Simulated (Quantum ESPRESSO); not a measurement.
# GaP (F-43m): phonons against volume, part 3 of 9

Aim: how the vibrations of GaP shift with volume, and the expansion that follows.

Measurements to reproduce:
- volume expansion coefficient 15.9 1e-6/K, heat capacity C_P per formula unit 44.2 J/mol/K and bulk modulus 88.7 GPa near room temperature (given in “High-Throughput Prediction of Finite-Temperature Properties using the Quasi-Harmonic Approximation”, 2016, arXiv:1603.06924)

Quantum ESPRESSO 7.5; DFT PBE+D3(BJ), scalar-relativistic, plane waves, GBRV ultrasoft pseudopotentials.

So far, gap on the k-mesh (eV): step 2 (a first coarse run) 1.66; step 3 (relaxation) 1.63.

**4. Ground state at this cell**

A tight ground state at this cell gives the energy of this member; its pressure is the stress at this cutoff, which can carry an offset from the finite basis.

The input, scf.in:

```
 &control
    calculation='scf',
    prefix='x',
    outdir='./tmp',
    pseudo_dir='./pseudo',
    tprnfor=.true.,
    tstress=.true.,
 /
 &system
    ibrav=0,
    nat=2,
    ntyp=2,
    ecutwfc=45.0,
    ecutrho=270.0,
    occupations='fixed',
    nbnd=14,
    vdw_corr='grimme-d3',
    dftd3_version=4,
    dftd3_threebody=.false.,
 /
 &electrons
    conv_thr=1.0d-12,
    mixing_beta=0.7,
    electron_maxstep=100,
 /
ATOMIC_SPECIES
 Ga     69.7230  Ga.upf
 P      30.9738  P.upf
CELL_PARAMETERS angstrom
     0.000000000    2.718230857    2.718230857
     2.718230857    0.000000000    2.718230857
     2.718230857    2.718230857    0.000000000
ATOMIC_POSITIONS crystal
 Ga     0.000000000   0.000000000   0.000000000
 P      0.250000000   0.250000000   0.250000000
K_POINTS automatic
 8 8 8 0 0 0
```

Started as:

```sh
> OMP_NUM_THREADS=1 mpirun -n 8 pw.x -nk 8 -in scf.in > scf.out
```

Output:

```text
[banner, memory and clock lines left out]
Program PWSCF v.7.5

     Message from routine setup:
     using ibrav=0 with symmetry is DISCOURAGED, use correct ibrav instead

     G-vector sticks info

     bravais-lattice index     =            0
     lattice parameter (alat)  =       7.2644  a.u.
     unit-cell volume          =     271.0726 (a.u.)^3
     number of atoms/cell      =            2
     number of atomic types    =            2
     number of electrons       =        24.00
     number of Kohn-Sham states=           14
     kinetic-energy cutoff     =      45.0000  Ry
     charge density cutoff     =     270.0000  Ry
     scf convergence threshold =      1.0E-12
     mixing beta               =       0.7000
     number of iterations used =            8  plain     mixing
     Exchange-correlation=  SLA  PW   PBX  PBC
                           (   1   4   3   4   0   0   0)

     celldm(1)=   7.264408  celldm(2)=   0.000000  celldm(3)=   0.000000
     celldm(4)=   0.000000  celldm(5)=   0.000000  celldm(6)=   0.000000

     crystal axes: (cart. coord. in units of alat)
               a(1) = (   0.000000   0.707107   0.707107 )
               a(2) = (   0.707107   0.000000   0.707107 )
               a(3) = (   0.707107   0.707107   0.000000 )

     reciprocal axes: (cart. coord. in units 2 pi/alat)
               b(1) = ( -0.707107  0.707107  0.707107 )
               b(2) = (  0.707107 -0.707107  0.707107 )
               b(3) = (  0.707107  0.707107 -0.707107 )

     PseudoPot. # 1 for Ga read from file:
     ./pseudo/Ga.upf
     Pseudo is Ultrasoft + core correction, Zval = 19.0
     Using radial grid of  871 points,  6 beta functions with:
                l(1) =   0
                l(2) =   0
                l(3) =   1
                l(4) =   1
                l(5) =   2
                l(6) =   2
     Q(r) pseudized with  8 coefficients,  rinner =    1.250   1.250   1.250
                                                       1.250   1.250

     PseudoPot. # 2 for P  read from file:
     ./pseudo/P.upf
     Pseudo is Ultrasoft + core correction, Zval =  5.0
     Using radial grid of  903 points,  6 beta functions with:
                l(1) =   0
                l(2) =   0
                l(3) =   1
                l(4) =   1
                l(5) =   2
                l(6) =   2
     Q(r) pseudized with  8 coefficients,  rinner =    1.300   1.300   1.300
                                                       1.300   1.300

     atomic species   valence    mass     pseudopotential
     Ga               19.00    69.72300     Ga( 1.00)
     P                 5.00    30.97380     P ( 1.00)

     24 Sym. Ops. (no inversion) found

   Cartesian axes

     site n.     atom                  positions (alat units)
         1        Ga     tau(   1) = (   0.0000000   0.0000000   0.0000000  )
         2        P      tau(   2) = (   0.3535534   0.3535534   0.3535534  )

     DFT-D3 Dispersion Correction (no 3-body):
       Reference C6 values for interpolation:

         atom   Coordination number   C6
         P          0.000           383.38
         P          0.995           361.25
         P          2.010           351.11
         P          2.986           303.38
         Ga         0.000           967.50
         Ga         0.960           843.30
         Ga         1.931           515.75
         Ga         2.923           344.63

       Values used:

         atom   Coordination number  R0_AB[au]  C6      C8
         Ga         4.335            3.740    344.63  38742.75
         P          4.270            3.309    303.38  16807.02

         Molecular C6 ( Ry / a.u.^6 ) =      1294.24

     number of k points=    29
                       cart. coord. in units 2pi/alat
        k(    1) = (   0.0000000   0.0000000   0.0000000), wk =   0.0039062
        k(    2) = (   0.0883883   0.0883883  -0.0883883), wk =   0.0312500
        k(    3) = (   0.1767767   0.1767767  -0.1767767), wk =   0.0312500
        k(    4) = (   0.2651650   0.2651650  -0.2651650), wk =   0.0312500
        k(    5) = (  -0.3535534  -0.3535534   0.3535534), wk =   0.0156250
        k(    6) = (   0.1767767   0.0000000   0.0000000), wk =   0.0234375
        k(    7) = (   0.2651650   0.0883883  -0.0883883), wk =   0.0937500
        k(    8) = (   0.3535534   0.1767767  -0.1767767), wk =   0.0937500
        k(    9) = (  -0.2651650  -0.4419417   0.4419417), wk =   0.0937500
        k(   10) = (  -0.1767767  -0.3535534   0.3535534), wk =   0.0937500
        k(   11) = (  -0.0883883  -0.2651650   0.2651650), wk =   0.0937500
        k(   12) = (   0.0000000  -0.1767767   0.1767767), wk =   0.0468750
        k(   13) = (   0.3535534   0.0000000   0.0000000), wk =   0.0234375
        k(   14) = (   0.4419417   0.0883883  -0.0883883), wk =   0.0937500
        k(   15) = (  -0.1767767  -0.5303301   0.5303301), wk =   0.0937500
        k(   16) = (  -0.0883883  -0.4419417   0.4419417), wk =   0.0937500
[...]
k(   22) = (   0.3535534   0.1767767   0.0000000), wk =   0.0937500
        k(   23) = (  -0.2651650  -0.4419417   0.6187184), wk =   0.1875000
        k(   24) = (  -0.1767767  -0.3535534   0.5303301), wk =   0.0937500
        k(   25) = (  -0.1767767  -0.5303301   0.7071068), wk =   0.0937500
        k(   26) = (  -0.0883883  -0.4419417   0.6187184), wk =   0.1875000
        k(   27) = (   0.0000000  -0.3535534   0.5303301), wk =   0.0937500
        k(   28) = (  -0.7071068   0.1767767  -0.0000000), wk =   0.0468750
        k(   29) = (  -0.7071068   0.3535534   0.0000000), wk =   0.0234375

     Dense  grid:    20179 G-vectors     FFT dimensions: (  40,  40,  40)

     Smooth grid:    11017 G-vectors     FFT dimensions: (  32,  32,  32)

     Initial potential from superposition of free atoms

     starting charge      22.9998, renormalised to      24.0000
     Starting wfcs are   16 randomized atomic wfcs

     per-process dynamical memory:    30.9 Mb

     Self-consistent Calculation

     iteration #  1     ecut=    45.00 Ry     beta= 0.70
     Davidson diagonalization with overlap
     ethr =  1.00E-02,  avg # of iterations =  3.1

     total energy              =    -426.32706208 Ry
     estimated scf accuracy    <       7.01619836 Ry

     iteration #  2     ecut=    45.00 Ry     beta= 0.70
     Davidson diagonalization with overlap
     ethr =  1.00E-02,  avg # of iterations =  3.1

     total energy              =    -430.23709143 Ry
     estimated scf accuracy    <       6.96423654 Ry

     iteration #  3     ecut=    45.00 Ry     beta= 0.70
     Davidson diagonalization with overlap
[...]
iteration # 10     ecut=    45.00 Ry     beta= 0.70
     Davidson diagonalization with overlap
     ethr =  2.93E-09,  avg # of iterations =  4.6

     total energy              =    -430.96869517 Ry
     estimated scf accuracy    <       0.00000019 Ry

     iteration # 11     ecut=    45.00 Ry     beta= 0.70
     Davidson diagonalization with overlap
     ethr =  8.09E-10,  avg # of iterations =  2.6

     total energy              =    -430.96869523 Ry
     estimated scf accuracy    <       0.00000002 Ry

     iteration # 12     ecut=    45.00 Ry     beta= 0.70
     Davidson diagonalization with overlap
     ethr =  8.41E-11,  avg # of iterations =  3.6

     total energy              =    -430.96869523 Ry
     estimated scf accuracy    <          5.2E-09 Ry

     iteration # 13     ecut=    45.00 Ry     beta= 0.70
     Davidson diagonalization with overlap
     ethr =  2.18E-11,  avg # of iterations =  2.2

     total energy              =    -430.96869523 Ry
     estimated scf accuracy    <          7.6E-10 Ry

     iteration # 14     ecut=    45.00 Ry     beta= 0.70
     Davidson diagonalization with overlap
     ethr =  3.17E-12,  avg # of iterations =  3.9

     total energy              =    -430.96869523 Ry
     estimated scf accuracy    <          1.1E-11 Ry

     iteration # 15     ecut=    45.00 Ry     beta= 0.70
     Davidson diagonalization with overlap
     ethr =  1.00E-13,  avg # of iterations =  5.9

     total energy              =    -430.96869523 Ry
     estimated scf accuracy    <          2.7E-11 Ry

     iteration # 16     ecut=    45.00 Ry     beta= 0.70
     Davidson diagonalization with overlap
     ethr =  1.00E-13,  avg # of iterations =  2.0

     End of self-consistent calculation

          k = 0.0000 0.0000 0.0000 (  1411 PWs)   bands (ev):

   -86.2071 -86.2071 -86.2071  -6.6636  -6.6636  -6.6636  -6.5606  -6.5606
    -4.7275   7.8267   7.8267   7.8267   9.7155  11.7157

          k = 0.0884 0.0884-0.0884 (  1393 PWs)   bands (ev):

   -86.2069 -86.2069 -86.2068  -6.6786  -6.6587  -6.6587  -6.5606  -6.5606
    -4.5219   6.1985   7.5945   7.5945  10.3200  12.0682

          k = 0.1768 0.1768-0.1768 (  1378 PWs)   bands (ev):

   -86.2068 -86.2068 -86.2064  -6.7111  -6.6483  -6.6483  -6.5593  -6.5593
    -3.9402   3.9365   7.1576   7.1576  10.0117  12.5760

          k = 0.2652 0.2652-0.2652 (  1392 PWs)   bands (ev):

   -86.2069 -86.2067 -86.2067  -6.7400  -6.6403  -6.6403  -6.5553  -6.5553
    -3.1285   2.0273   6.8197   6.8197   9.6539  12.6176

          k =-0.3536-0.3536 0.3536 (  1380 PWs)   bands (ev):

   -86.2067 -86.2067 -86.2064  -6.7512  -6.6379  -6.6379  -6.5528  -6.5528
    -2.6291   1.1512   6.6981   6.6981   9.5245  12.5446

          k = 0.1768 0.0000 0.0000 (  1395 PWs)   bands (ev):

   -86.2069 -86.2068 -86.2068  -6.6879  -6.6541  -6.6541  -6.5649  -6.5573
    -4.4538   6.2852   7.1722   7.1722  10.8270  11.3535

          k = 0.2652 0.0884-0.0884 (  1380 PWs)   bands (ev):

   -86.2068 -86.2068 -86.2064  -6.7134  -6.6452  -6.6431  -6.5681  -6.5541
    -3.9966   4.5415   6.6810   6.7161  10.7813  11.7673

          k = 0.3536 0.1768-0.1768 (  1382 PWs)   bands (ev):

   -86.2067 -86.2066 -86.2066  -6.7387  -6.6383  -6.6340  -6.5663  -6.5512
    -3.2437   2.6182   6.1380   6.3890  10.5778  12.2607

          k =-0.2652-0.4419 0.4419 (  1389 PWs)   bands (ev):

   -86.2068 -86.2067 -86.2067  -6.7524  -6.6353  -6.6309  -6.5600  -6.5515
    -2.5499   1.3494   5.7016   6.3829  10.4329  12.3094

          k =-0.1768-0.3536 0.3536 (  1388 PWs)   bands (ev):

   -86.2067 -86.2067 -86.2067  -6.7482  -6.6358  -6.6335  -6.5571  -6.5556
    -2.7304   1.6519   5.5456   6.6546  10.5061  12.4991

          k =-0.0884-0.2652 0.2652 (  1378 PWs)   bands (ev):

   -86.2067 -86.2066 -86.2065  -6.7276  -6.6418  -6.6399  -6.5630  -6.5557
    -3.5187   3.2262   5.7472   7.1172  10.7709  12.7485

          k = 0.0000-0.1768 0.1768 (  1376 PWs)   bands (ev):

   -86.2068 -86.2066 -86.2064  -6.6996  -6.6530  -6.6488  -6.5636  -6.5577
    -4.1905   5.0525   6.4656   7.5546  10.8865  12.1449

          k = 0.3536 0.0000 0.0000 (  1387 PWs)   bands (ev):

   -86.2067 -86.2067 -86.2067  -6.7353  -6.6304  -6.6304  -6.5776  -6.5493
    -3.6761   4.1510   6.1278   6.1278  10.0046  11.5665

          k = 0.4419 0.0884-0.0884 (  1385 PWs)   bands (ev):

   -86.2068 -86.2066 -86.2066  -6.7547  -6.6221  -6.6192  -6.5812  -6.5460
    -3.0351   2.8556   5.4007   5.7919  10.1454  11.4910

          k =-0.1768-0.5303 0.5303 (  1383 PWs)   bands (ev):

   -86.2066 -86.2066 -86.2066  -6.7626  -6.6232  -6.6149  -6.5760  -6.5474
    -2.3049   1.6677   4.5653   5.7757  10.2884  12.7732

          k =-0.0884-0.4419 0.4419 (  1384 PWs)   bands (ev):

   -86.2068 -86.2067 -86.2064  -6.7583  -6.6281  -6.6180  -6.5666  -6.5549
    -2.1732   1.4972   4.1238   6.0804  10.5596  13.5038

          k = 0.0000-0.3536 0.3536 (  1368 PWs)   bands (ev):

[...]
k = 0.5303-0.0000 0.0000 (  1371 PWs)   bands (ev):

[...]
k =-0.0884-0.6187 0.6187 (  1376 PWs)   bands (ev):

[...]
k = 0.0000-0.5303 0.5303 (  1392 PWs)   bands (ev):

[...]
k =-0.7071 0.0000 0.0000 (  1362 PWs)   bands (ev):

[...]
k = 0.3536 0.1768 0.0000 (  1371 PWs)   bands (ev):

   -86.2066 -86.2066 -86.2063  -6.7354  -6.6358  -6.6316  -6.5719  -6.5512
[...]
k =-0.2652-0.4419 0.6187 (  1385 PWs)   bands (ev):

   -86.2068 -86.2067 -86.2066  -6.7517  -6.6319  -6.6222  -6.5697  -6.5512
[...]
k =-0.1768-0.3536 0.5303 (  1382 PWs)   bands (ev):

   -86.2068 -86.2066 -86.2065  -6.7577  -6.6314  -6.6188  -6.5659  -6.5530
[...]
k =-0.1768-0.5303 0.7071 (  1377 PWs)   bands (ev):

   -86.2067 -86.2065 -86.2065  -6.7669  -6.6176  -6.6087  -6.5832  -6.5451
    -2.3845   1.9811   4.7359   5.3130  10.6575  11.3071

          k =-0.0884-0.4419 0.6187 (  1386 PWs)   bands (ev):

   -86.2068 -86.2067 -86.2065  -6.7676  -6.6219  -6.6052  -6.5775  -6.5495
    -1.8485   1.3704   4.0776   5.1265  11.0597  12.7222

          k = 0.0000-0.3536 0.5303 (  1375 PWs)   bands (ev):

   -86.2067 -86.2065 -86.2064  -6.7612  -6.6277  -6.6099  -6.5715  -6.5537
    -2.0355   1.5758   3.9237   5.4869  11.4575  13.3376

          k =-0.7071 0.1768-0.0000 (  1382 PWs)   bands (ev):

   -86.2067 -86.2066 -86.2066  -6.7788  -6.6086  -6.6008  -6.5863  -6.5434
    -1.6705   1.1325   4.6337   4.7067  10.5908  10.7732

          k =-0.7071 0.3536 0.0000 (  1384 PWs)   bands (ev):

   -86.2068 -86.2066 -86.2066  -6.7681  -6.6233  -6.6016  -6.5763  -6.5515
    -1.6221   1.2444   4.2185   4.3725  12.5312  12.7233

     highest occupied, lowest unoccupied level (ev):     7.8267    9.4602

!    total energy              =    -430.96869523 Ry
     estimated scf accuracy    <          2.1E-13 Ry

     The total energy is the sum of the following terms:
     one-electron contribution =    -395.65113891 Ry
     hartree contribution      =     206.34085669 Ry
     xc contribution           =     -54.51470811 Ry
     ewald contribution        =    -187.09678936 Ry
     DFT-D3 Dispersion         =      -0.04691554 Ry

     convergence has been achieved in  16 iterations

     Forces acting on atoms (cartesian axes, Ry/au):

     atom    1 type  1   force =    -0.00000000    0.00000000    0.00000000
     atom    2 type  2   force =     0.00000000    0.00000000   -0.00000000

     Total force =     0.000000     Total SCF correction =     0.000000

     Computing stress (Cartesian axis) and pressure

          total   stress  (Ry/bohr**3)                   (kbar)     P=       -0.14
  -0.00000092  -0.00000000  -0.00000000           -0.14       -0.00       -0.00
  -0.00000000  -0.00000092   0.00000000           -0.00       -0.14        0.00
   0.00000000  -0.00000000  -0.00000092            0.00       -0.00       -0.14

     XML data file, charge density, pseudopotentials, collected wavefunctions
```

Run time: 3.3 s. Hardware: 8 MPI ranks of Arm Neoverse V2, shared host.

On a basis chosen for the relaxed cell the pressure is -0.014 GPa, small enough for phonons.

**5. Ph1.000 field d3hess**

The input, d3hess.in:

```
 &input
    prefix='x',
    outdir='./tmp',
    step=0.001,
 /
```

Started as:

```sh
> d3hess.x -in d3hess.in > d3hess.out
```

Output:

```text
[banner, memory and clock lines left out]
Program d3hess v.7.5

     ./tmp/x.save/

     IMPORTANT: XC functional enforced from input :
     Exchange-correlation= PBE
                           (   1   4   3   4   0   0   0)
     Any further DFT definition will be discarded
     Please, verify this is what you really want

     G-vector sticks info

     Differentiation step:           0.001000000000
     DFT-D3 version:    4
     DFT-D3 threebody: F
     Using a general (and memory consuming) algorithm for any q

 |G(force)| =   1.0859153248830626E-002  supercell gradient
 |G(force)| =   1.7719901681601560E-008  supercell gradient for atoms in the unit cell
 |G(force)| =   1.7719901681601560E-008  unit cell gradient

     Number of images for CN:    7   7   7

     Number of images for VdW:   16  16  16

     DFT-D3 dispersion forces in the unit cell:
     atom    1 type  1   force =     0.00000001    0.00000001    0.00000001
     atom    2 type  2   force =    -0.00000001   -0.00000001   -0.00000001

     Number of cells replicated along each semiaxis:   16  16  16

     Number of cells used for Hessian allocations:   16  16  16
     Number of cells in the supercell (Hessian):     35937
     Number of atoms in the supercell (Hessian):     71874
     Hessian allocation dimensions:   1293732

     Three body terms in DFT-D3 disabled for Hessian calculation
     Displacement step:    1   1  -1

 |G(force)| =   1.3401447639773108E-002  supercell gradient
 |G(force)| =   6.9061102017159668E-008  supercell gradient for atoms in the unit cell
 |G(force)| =   6.9061102017159668E-008  unit cell gradient
     Displacement step:    1   1   1

 |G(force)| =   1.3401584371683560E-002  supercell gradient
 |G(force)| =   5.7227834184483618E-008  supercell gradient for atoms in the unit cell
 |G(force)| =   5.7227834184483618E-008  unit cell gradient
 |H(unit cell)| =   1.1447589112830414E-007
     Displacement step:    1   2  -1

 |G(force)| =   1.3401447639773106E-002  supercell gradient
 |G(force)| =   6.9061102021662826E-008  supercell gradient for atoms in the unit cell
 |G(force)| =   6.9061102021662826E-008  unit cell gradient
     Displacement step:    1   2   1

 |G(force)| =   1.3401584371683399E-002  supercell gradient
 |G(force)| =   5.7227834179902070E-008  supercell gradient for atoms in the unit cell
 |G(force)| =   5.7227834179902070E-008  unit cell gradient
 |H(unit cell)| =   1.1447589113565695E-007
     Displacement step:    1   3  -1

 |G(force)| =   1.3401447639773216E-002  supercell gradient
 |G(force)| =   6.9061102019870703E-008  supercell gradient for atoms in the unit cell
 |G(force)| =   6.9061102019870703E-008  unit cell gradient
     Displacement step:    1   3   1

 |G(force)| =   1.3401584371683440E-002  supercell gradient
 |G(force)| =   5.7227834182399884E-008  supercell gradient for atoms in the unit cell
 |G(force)| =   5.7227834182399884E-008  unit cell gradient
 |H(unit cell)| =   1.1447589113237050E-007
     Displacement step:    2   1  -1

 |G(force)| =   1.0859526539813846E-002  supercell gradient
 |G(force)| =   2.4740570947955168E-008  supercell gradient for atoms in the unit cell
 |G(force)| =   2.4740570947955168E-008  unit cell gradient
     Displacement step:    2   1   1

 |G(force)| =   1.0858817190205997E-002  supercell gradient
 |G(force)| =   4.8387080699391730E-008  supercell gradient for atoms in the unit cell
 |G(force)| =   4.8387080699391730E-008  unit cell gradient
 |H(unit cell)| =   6.1314606575386560E-008
     Displacement step:    2   2  -1

 |G(force)| =   1.0859526539813823E-002  supercell gradient
 |G(force)| =   2.4740570949205210E-008  supercell gradient for atoms in the unit cell
 |G(force)| =   2.4740570949205210E-008  unit cell gradient
     Displacement step:    2   2   1

 |G(force)| =   1.0858817190205939E-002  supercell gradient
 |G(force)| =   4.8387080700305851E-008  supercell gradient for atoms in the unit cell
 |G(force)| =   4.8387080700305851E-008  unit cell gradient
 |H(unit cell)| =   6.1314606575437660E-008
     Displacement step:    2   3  -1

 |G(force)| =   1.0859526539813874E-002  supercell gradient
 |G(force)| =   2.4740570945559715E-008  supercell gradient for atoms in the unit cell
 |G(force)| =   2.4740570945559715E-008  unit cell gradient
     Displacement step:    2   3   1

 |G(force)| =   1.0858817190205946E-002  supercell gradient
 |G(force)| =   4.8387080700185361E-008  supercell gradient for atoms in the unit cell
 |G(force)| =   4.8387080700185361E-008  unit cell gradient
 |H(unit cell)| =   6.1314606577225680E-008

     Writing Hessian on file: ./tmp/x.hess
```

It took 1.6 s on 1 thread.

[end of part 3 of 9]

[Logs are printed without paths, hosts, clocks, repeated set-up lines and the standing remarks that a program may print on its own settings, such as how far it seeks lower states.]

[Hosts, paths, dates, database ids (printed as entryN), source tags and the programs' standing remarks are cut or masked in the printed files.]

[A step with changed settings may run another functional than the one named; its input shows which.]

[Of the runs on displaced cells, only some may be shown.]
